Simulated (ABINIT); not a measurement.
# CaAlSiH (P3m1): a self-consistent loop beyond G0W0, cycle by cycle

Aim: iterate the self-energy on CaAlSiH (P3m1) and follow the gap from cycle to cycle.

Main program and level: ABINIT 10.8.3; PBEsol and many-body steps on it, plane waves.

This is a report of a sequence of runs, with most program output left out.

### Step 1. Starting point

It takes space group P3m1 (No. 156, trigonal). The conventional cell has a = 4.143 Å, b = 4.143 Å, c = 4.698 Å, α = 90.00°, β = 90.00°, γ = 120.00°. Nearest to Ca lie 3 H at 2.42 Å and 3 Si at 3.14 Å. Nearest to Al lie 1 H at 1.75 Å and 3 Si at 2.45 Å. Si has 3 Al at 2.45 Å and 3 Ca at 3.14 Å nearest. Nearest to H lie 1 Al at 1.75 Å and 3 Ca at 2.42 Å. Farther neighbours are not listed.

The cell and positions are those that the Materials Project relaxed with its own functionals (PBE, PBE+U or r2SCAN), kept fixed.

### Step 2. Empty states on the mesh, 3×3×4 mesh, 59 bands

This step: ABINIT 10.8.3; DFT, PBEsol, plane waves, norm-conserving pseudopotentials.

The sums over transitions need many empty states on a uniform mesh; this step solves for them.

Input file run.abi:

```
acell 3*1.0 Angstrom
rprim 
  4.143280229474 0.000000000031 0.000000000000
  -2.071640114764 3.588185933707 0.000000000000
  0.000000000000 0.000000000000 4.698226000000
ntypat 4
znucl 20 13 14 1
natom 4
typat 1 2 3 4
xred 
  0.000000000000 0.000000000000 0.999921000000
  0.666666666667 0.333333333333 0.457112000000
  0.333333333333 0.666666666667 0.565892000000
  0.666666666667 0.333333333333 0.083775000000
pp_dirpath "pseudos"
pseudos "Ca.upf, Al.upf, Si.upf, H.upf"
ecut 32
ngkpt 3 3 4
nshiftk 1
shiftk 0 0 0
kptopt 1
chksymbreak 0
iscf -2
irdden 1
istwfk *1
nband 59
nbdbuf 4
tolwfr 1e-09
nstep 60
prtvol 0
indata_prefix "in"
outdata_prefix "out"
tmpdata_prefix "tmp"
```

Launch:

```console
> OMP_NUM_THREADS=1 mpirun -n 4 abinit run.abi > log
```

Run time: 18 s. Hardware: 4 MPI ranks of Arm Neoverse V2, shared host; peak memory 0.35 GiB.

Numbers from this step:

```
gap                                                           : 0.5728 eV
k of the valence top                                          : 0, 0, 0.5
k of the conduction bottom                                    : -0.3333, 0, 0.25
least direct gap                                              : 1.364 eV
k points computed                                             : 10
lowest point of the top converged band, above the valence top : 33.24 eV
```

On this mesh the gap is 0.573 eV.

The density comes from a self-consistent run that is not shown.

### Step 3. Screening, 3×3×4 mesh, 55 bands, screening to 106.1 eV

The RPA dielectric matrix is built and inverted for each q.

This step: RPA screening on PBEsol, plane waves, norm-conserving pseudopotentials.

run.abi: that of step 2 with these lines changed.

```diff
@@ -22,10 +22,11 @@
 chksymbreak 0
-iscf -2
-irdden 1
 istwfk *1
-nband 59
-nbdbuf 4
-tolwfr 1e-09
-nstep 60
-prtvol 0
+occopt 1
+irdwfk 1
+optdriver 3
+nband 55
+ecuteps 3.9
+inclvkb 2
+awtr 1
+symchi 1
 indata_prefix "in"
```

The job ended after 9.5 s (4 MPI ranks; peak memory 0.66 GiB).

This step gave:

```yaml
eps_infinity_with_local_fields_on_this_mesh_along_the_program_s_q_direction: 21.42
the_same_without_local_fields: 24.23
plasma_frequency: 18.85 eV
plane_waves_in_the_screening_matrix: 163
```

Local fields lower ε∞ by 12 %. On a Γ-centred mesh this coarse the value itself is usually too large, while a short band sum pulls it down.

### Step 4. G0W0

The self-energy is evaluated for the states that the input lists, and the levels follow from it, in one-shot runs by the linearised quasiparticle equation.

This step: G0W0 on PBEsol, plane waves, norm-conserving pseudopotentials.

run.abi: that of step 3 with these lines changed.

```diff
@@ -25,8 +25,19 @@
 irdwfk 1
-optdriver 3
+optdriver 4
 nband 55
+gwcalctyp 0
+ecutsigx 32
+symsigma 1
+nkptgw 3
+kptgw 
+  0.0000000000 0.0000000000 0.5000000000
+  -0.3333333333 0.0000000000 0.2500000000
+  0.0000000000 0.0000000000 0.0000000000
+bdgw 
+  7 11
+  8 11
+  8 12
 ecuteps 3.9
-inclvkb 2
-awtr 1
-symchi 1
+irdscr 1
+ppmodel 1
 indata_prefix "in"
```

Run time: 6.2 s. Hardware: 4 MPI ranks; peak memory 0.6 GiB; 24 s of CPU time.

Numbers from this step:

```
G0W0 gap on the points computed              : 1.192 eV
starting gap on the mesh                     : 0.5728 eV
k of the valence top                         : 0, 0, 0.5
k of the conduction bottom                   : -0.3333, 0, 0.25
Z at the valence top                         : 0.766
Z at the conduction bottom                   : 0.774
least direct G0W0 gap on the computed points : 2.253 eV
```

The gap on the mesh goes from 0.57 eV to 1.19 eV, a correction of +0.62 eV.

### Step 5. evGW0, cycle 1

This step: evGW0 on PBEsol, plane waves, norm-conserving pseudopotentials.

run.abi: that of step 4 with these lines changed.

```diff
@@ -27,14 +27,28 @@
 nband 55
-gwcalctyp 0
+gwcalctyp 10
 ecutsigx 32
 symsigma 1
-nkptgw 3
+nkptgw 10
 kptgw 
+  0.0000000000 0.0000000000 0.0000000000
+  0.3333333333 0.0000000000 0.0000000000
+  0.3333333333 0.3333333333 0.0000000000
+  0.0000000000 0.0000000000 0.2500000000
+  0.3333333333 0.0000000000 0.2500000000
+  -0.3333333333 0.0000000000 0.2500000000
+  0.3333333333 0.3333333333 0.2500000000
   0.0000000000 0.0000000000 0.5000000000
-  -0.3333333333 0.0000000000 0.2500000000
-  0.0000000000 0.0000000000 0.0000000000
+  0.3333333333 0.0000000000 0.5000000000
+  0.3333333333 0.3333333333 0.5000000000
 bdgw 
-  7 11
-  8 11
-  8 12
+  1 14
+  1 14
+  1 14
+  1 14
+  1 14
+  1 14
+  1 14
+  1 14
+  1 14
+  1 14
 ecuteps 3.9
```

Run time: 46 s. Hardware: 4 MPI ranks; peak memory 1.1 GiB.

This step gave:

```
quasiparticle gap on the mesh                         : 1.373 eV
gap of the density functional on the mesh             : 0.5728 eV
k of the valence top                                  : 0, 0, 0.5
k of the conduction bottom                            : -0.3333, 0, 0.25
Z at the valence top                                  : 0.766
Z at the conduction bottom                            : 0.774
least direct quasiparticle gap on the computed points : 2.320 eV
```

Against G0W0 in ABINIT (3×3×4 mesh, 55 bands, screening to 106.1 eV, Godby-Needs plasmon pole), the gap moves by +0.181 eV. This first cycle still uses the starting levels; it takes the full correction, at all points of the mesh, and its linearised value is 1.192 eV.

### Step 6. evGW0, cycle 2

The corrected levels of the last cycle go back in.

run.abi: that of step 5 with these lines changed.

```diff
@@ -56,2 +56,3 @@
 ppmodel 1
+irdqps 1
 indata_prefix "in"
```

The job ended after 46 s (4 MPI ranks; peak memory 1.1 GiB).

Numbers from this step:

```
quasiparticle gap on the mesh                         : 1.260 eV
gap of the density functional on the mesh             : 0.5728 eV
k of the valence top                                  : 0, 0, 0.5
k of the conduction bottom                            : -0.3333, 0, 0.25
least direct quasiparticle gap on the computed points : 2.207 eV
```

Against the cycle before, the gap moves by −0.113 eV.

### Step 7. evGW0, cycle 3

run.abi is that of step 6.

Wall time 46 s (4 MPI ranks); peak memory 1.1 GiB; 3.1 min of CPU time.

Numbers from this step:

- quasiparticle gap on the mesh: 1.274 eV
- gap of the density functional on the mesh: 0.5728 eV
- k of the valence top: 0, 0, 0.5
- k of the conduction bottom: -0.3333, 0, 0.25
- least direct quasiparticle gap on the computed points: 2.222 eV

Against the cycle before, the gap moves by +0.014 eV.

### Step 8. evGW0, cycle 4

run.abi is that of step 7.

Elapsed: 47 s, on 4 MPI ranks; peak memory 1.1 GiB.

Numbers from this step:

```yaml
quasiparticle_gap_on_the_mesh: 1.273 eV
gap_of_the_density_functional_on_the_mesh: 0.5728 eV
k_of_the_valence_top: 0, 0, 0.5
k_of_the_conduction_bottom: -0.3333, 0, 0.25
least_direct_quasiparticle_gap_on_the_computed_points: 2.219 eV
```

Against the cycle before, the gap moves by −0.001 eV.

### Step 9. Screening, 3×3×4 mesh, 55 bands, screening to 106.1 eV

This step: RPA screening on PBEsol, plane waves, norm-conserving pseudopotentials.

Input file run.abi:

```
acell 3*1.0 Angstrom
rprim 
  4.143280229474 0.000000000031 0.000000000000
  -2.071640114764 3.588185933707 0.000000000000
  0.000000000000 0.000000000000 4.698226000000
ntypat 4
znucl 20 13 14 1
natom 4
typat 1 2 3 4
xred 
  0.000000000000 0.000000000000 0.999921000000
  0.666666666667 0.333333333333 0.457112000000
  0.333333333333 0.666666666667 0.565892000000
  0.666666666667 0.333333333333 0.083775000000
pp_dirpath "pseudos"
pseudos "Ca.upf, Al.upf, Si.upf, H.upf"
ecut 32
ngkpt 3 3 4
nshiftk 1
shiftk 0 0 0
kptopt 1
chksymbreak 0
istwfk *1
occopt 1
irdwfk 1
optdriver 3
nband 55
ecuteps 3.9
inclvkb 2
awtr 1
symchi 1
gwcalctyp 10
mbpt_sciss 0.717 eV
nqptdm 1
qptdm 
  0 0 0
indata_prefix "in"
outdata_prefix "out"
tmpdata_prefix "tmp"
```

The job ended after 5 s (4 MPI ranks; peak memory 0.5 GiB; 20 s of CPU time).

This step gave:

```
ε∞ with local fields, on this mesh, along the program's q direction : 17.13
the same without local fields                                       : 19.07
plasma frequency                                                    : 18.85 eV
plane waves in the screening matrix                                 : 163
```

This screening uses the functional's bands under a rigid shift, the mean opening of the cycle before.

### Step 10. Screening, 3×3×4 mesh, 55 bands, screening to 106.1 eV

This step: RPA screening on PBEsol from quasiparticle energies, plane waves, norm-conserving pseudopotentials.

run.abi: that of step 9 with these lines changed.

```diff
@@ -31,7 +31,15 @@
 symchi 1
+irdqps 1
 gwcalctyp 10
-mbpt_sciss 0.717 eV
-nqptdm 1
+nqptdm 9
 qptdm 
-  0 0 0
+  0.3333333333 0.0000000000 0.0000000000
+  0.3333333333 0.3333333333 0.0000000000
+  0.0000000000 0.0000000000 0.2500000000
+  0.3333333333 0.0000000000 0.2500000000
+  -0.3333333333 0.0000000000 0.2500000000
+  0.3333333333 0.3333333333 0.2500000000
+  0.0000000000 0.0000000000 0.5000000000
+  0.3333333333 0.0000000000 0.5000000000
+  0.3333333333 0.3333333333 0.5000000000
 indata_prefix "in"
```

Input file mrgscr.stdin:

```
2
merged
q0_SCR
out_SCR
1
```

Launch:

```console
> OMP_NUM_THREADS=1 mpirun -n 4 abinit run.abi > log; mrgscr < mrgscr.stdin
```

Wall time 7.3 s (4 MPI ranks); peak memory 0.58 GiB.

This step gave:

| Quantity | Value |
| --- | --- |
| plasma frequency | 18.85 eV |
| plane waves in the screening matrix | 163 |

This screening reads the quasiparticle levels of the cycle before.

### Step 11. evGW, cycle 1

This step: evGW on PBEsol, plane waves, norm-conserving pseudopotentials.

run.abi: that of step 10 with these lines changed.

```diff
@@ -25,12 +25,10 @@
 irdwfk 1
-optdriver 3
+optdriver 4
 nband 55
-ecuteps 3.9
-inclvkb 2
-awtr 1
-symchi 1
-irdqps 1
 gwcalctyp 10
-nqptdm 9
-qptdm 
+ecutsigx 32
+symsigma 1
+nkptgw 10
+kptgw 
+  0.0000000000 0.0000000000 0.0000000000
   0.3333333333 0.0000000000 0.0000000000
@@ -44,2 +42,17 @@
   0.3333333333 0.3333333333 0.5000000000
+bdgw 
+  1 14
+  1 14
+  1 14
+  1 14
+  1 14
+  1 14
+  1 14
+  1 14
+  1 14
+  1 14
+ecuteps 3.9
+irdscr 1
+ppmodel 1
+irdqps 1
 indata_prefix "in"
```

Launch:

```console
> OMP_NUM_THREADS=1 mpirun -n 4 abinit run.abi > log
```

Wall time 46 s (4 MPI ranks); peak memory 1.1 GiB.

This step gave:

```yaml
quasiparticle_gap_on_the_mesh: 1.362 eV
gap_of_the_density_functional_on_the_mesh: 0.5728 eV
k_of_the_valence_top: 0, 0, 0.5
k_of_the_conduction_bottom: -0.3333, 0, 0.25
least_direct_quasiparticle_gap_on_the_computed_points: 2.308 eV
```

Against G0W0 in ABINIT (3×3×4 mesh, 55 bands, screening to 106.1 eV, Godby-Needs plasmon pole), the gap moves by +0.170 eV.

### Step 12. Screening, 3×3×4 mesh, 55 bands, screening to 106.1 eV

This step: RPA screening on PBEsol, plane waves, norm-conserving pseudopotentials.

Input file run.abi:

```
acell 3*1.0 Angstrom
rprim 
  4.143280229474 0.000000000031 0.000000000000
  -2.071640114764 3.588185933707 0.000000000000
  0.000000000000 0.000000000000 4.698226000000
ntypat 4
znucl 20 13 14 1
natom 4
typat 1 2 3 4
xred 
  0.000000000000 0.000000000000 0.999921000000
  0.666666666667 0.333333333333 0.457112000000
  0.333333333333 0.666666666667 0.565892000000
  0.666666666667 0.333333333333 0.083775000000
pp_dirpath "pseudos"
pseudos "Ca.upf, Al.upf, Si.upf, H.upf"
ecut 32
ngkpt 3 3 4
nshiftk 1
shiftk 0 0 0
kptopt 1
chksymbreak 0
istwfk *1
occopt 1
irdwfk 1
optdriver 3
nband 55
ecuteps 3.9
inclvkb 2
awtr 1
symchi 1
gwcalctyp 10
mbpt_sciss 0.823 eV
nqptdm 1
qptdm 
  0 0 0
indata_prefix "in"
outdata_prefix "out"
tmpdata_prefix "tmp"
```

Elapsed: 5 s, on 4 MPI ranks; peak memory 0.5 GiB; 20 s of CPU time.

Numbers from this step:

| Item | Value |
| --- | --- |
| ε∞ with local fields, on this mesh, along the program's q direction | 16.65 |
| the same without local fields | 18.50 |
| plasma frequency | 18.85 eV |
| plane waves in the screening matrix | 163 |

This screening uses the functional's bands under a rigid shift, the mean opening of the cycle before.

### Step 13. Screening, 3×3×4 mesh, 55 bands, screening to 106.1 eV

This step: RPA screening on PBEsol from quasiparticle energies, plane waves, norm-conserving pseudopotentials.

run.abi: that of step 12 with these lines changed.

```diff
@@ -31,7 +31,15 @@
 symchi 1
+irdqps 1
 gwcalctyp 10
-mbpt_sciss 0.823 eV
-nqptdm 1
+nqptdm 9
 qptdm 
-  0 0 0
+  0.3333333333 0.0000000000 0.0000000000
+  0.3333333333 0.3333333333 0.0000000000
+  0.0000000000 0.0000000000 0.2500000000
+  0.3333333333 0.0000000000 0.2500000000
+  -0.3333333333 0.0000000000 0.2500000000
+  0.3333333333 0.3333333333 0.2500000000
+  0.0000000000 0.0000000000 0.5000000000
+  0.3333333333 0.0000000000 0.5000000000
+  0.3333333333 0.3333333333 0.5000000000
 indata_prefix "in"
```

mrgscr.stdin is that of step 10.

Launch:

```console
> OMP_NUM_THREADS=1 mpirun -n 4 abinit run.abi > log; mrgscr < mrgscr.stdin
```

Elapsed: 7.3 s, on 4 MPI ranks; peak memory 0.58 GiB; 29 s of CPU time.

Numbers from this step:

```yaml
plasma_frequency: 18.85 eV
plane_waves_in_the_screening_matrix: 163
```

This screening reads the quasiparticle levels of the cycle before.

### Step 14. evGW, cycle 2

This step: evGW on PBEsol, plane waves, norm-conserving pseudopotentials.

run.abi: that of step 13 with these lines changed.

```diff
@@ -25,12 +25,10 @@
 irdwfk 1
-optdriver 3
+optdriver 4
 nband 55
-ecuteps 3.9
-inclvkb 2
-awtr 1
-symchi 1
-irdqps 1
 gwcalctyp 10
-nqptdm 9
-qptdm 
+ecutsigx 32
+symsigma 1
+nkptgw 10
+kptgw 
+  0.0000000000 0.0000000000 0.0000000000
   0.3333333333 0.0000000000 0.0000000000
@@ -44,2 +42,17 @@
   0.3333333333 0.3333333333 0.5000000000
+bdgw 
+  1 14
+  1 14
+  1 14
+  1 14
+  1 14
+  1 14
+  1 14
+  1 14
+  1 14
+  1 14
+ecuteps 3.9
+irdscr 1
+ppmodel 1
+irdqps 1
 indata_prefix "in"
```

Launch:

```console
> OMP_NUM_THREADS=1 mpirun -n 4 abinit run.abi > log
```

It took 46 s on 4 MPI ranks; peak memory 1.1 GiB.

Numbers from this step:

```yaml
quasiparticle_gap_on_the_mesh: 1.365 eV
gap_of_the_density_functional_on_the_mesh: 0.5728 eV
k_of_the_valence_top: 0, 0, 0.5
k_of_the_conduction_bottom: -0.3333, 0, 0.25
least_direct_quasiparticle_gap_on_the_computed_points: 2.310 eV
```

Against the cycle before, the gap moves by +0.003 eV.

### Step 15. Side by side

Times are wall times on 4 MPI ranks of Arm Neoverse V2, shared host, good to a factor of about two. A run's time includes the screening step that it read.

```tsv
run	mesh	bands	screening cutoff (eV)	DFT gap (eV)	gap on the mesh (eV)	direct (eV)	ε∞ used	time
G0W0	3×3×4	55	106.1	0.573	1.192	2.253	21.42	16 s
evGW0, cycle 1	3×3×4	55	106.1	0.573	1.373	2.320	21.42	56 s
evGW0, cycle 2	3×3×4	55	106.1	0.573	1.260	2.207	21.42	56 s
evGW0, cycle 3	3×3×4	55	106.1	0.573	1.274	2.222	21.42	56 s
evGW0, cycle 4	3×3×4	55	106.1	0.573	1.273	2.219	21.42	57 s
evGW, cycle 1	3×3×4	55	106.1	0.573	1.362	2.308	17.13	59 s
evGW, cycle 2	3×3×4	55	106.1	0.573	1.365	2.310	16.65	59 s
```

### Step 16. Results

* G0W0: 1.192 eV
* evGW0, cycle 1: 1.373 eV
* evGW0, cycle 2: 1.260 eV
* evGW0, cycle 3: 1.274 eV
* evGW0, cycle 4: 1.273 eV
* evGW, cycle 1: 1.362 eV
* evGW, cycle 2: 1.365 eV
* known limits: not at the basis limit; coarse k mesh

Only the bands that the input lists are updated; the others, empty or deep, keep the functional's energies or take a rigid shift. The evGW loop starts from the last levels of evGW0, so its cycles and time come on top of those. evGW0 ends at 1.27 eV, +0.08 eV from G0W0, after 4 cycles that took 3.1 min beside the first screening; the last moved the gap by 0.001 eV. evGW ends at 1.37 eV, +0.17 eV from G0W0, after 2 cycles that took 2 min beside the first screening; the last moved the gap by 0.003 eV. The first cycle of evGW0 takes the full correction, without the factor Z, so it overshoots the one-shot value. Bands and cutoff are finite, so the gap is not at the basis limit. The miss can reach some tenths of an eV and take either sign; the mesh is an error of its own. A denser mesh or path gives a starting gap of 0.29 eV: the GW mesh misses a band edge, so its gaps are not the fundamental one. The 3×3×4 mesh is coarse for this cell, which bears on the long-range parts of exchange and screening. In the updated screening the q = 0 part is built from Kohn-Sham bands under a rigid shift, the other q from the quasiparticle levels.

[Paths, hosts, dates, memory and timing lines, banners, echoed tables and standing remarks are left out of the program output.]

[Logs are printed without paths, hosts, clocks, repeated set-up lines and the standing remarks that a program may print on its own settings, such as how far it seeks lower states.]

[Runs of the session that timed out or met a known fault of the program may be left out.]

[Hosts, paths, dates, database ids (printed as entryN), source tags and the programs' standing remarks are cut or masked in the printed files.]

[G0W0 gaps are taken among the corrected bands and points alone; a level outside them can change the order at an edge.]

[Where the unnamed code stands beside ABINIT at settings called matched, ABINIT's density can come from a denser mesh and the files from another edition; pairs whose starting gaps differed by over 0.03 eV were left out, so agreement reads better than it is.]
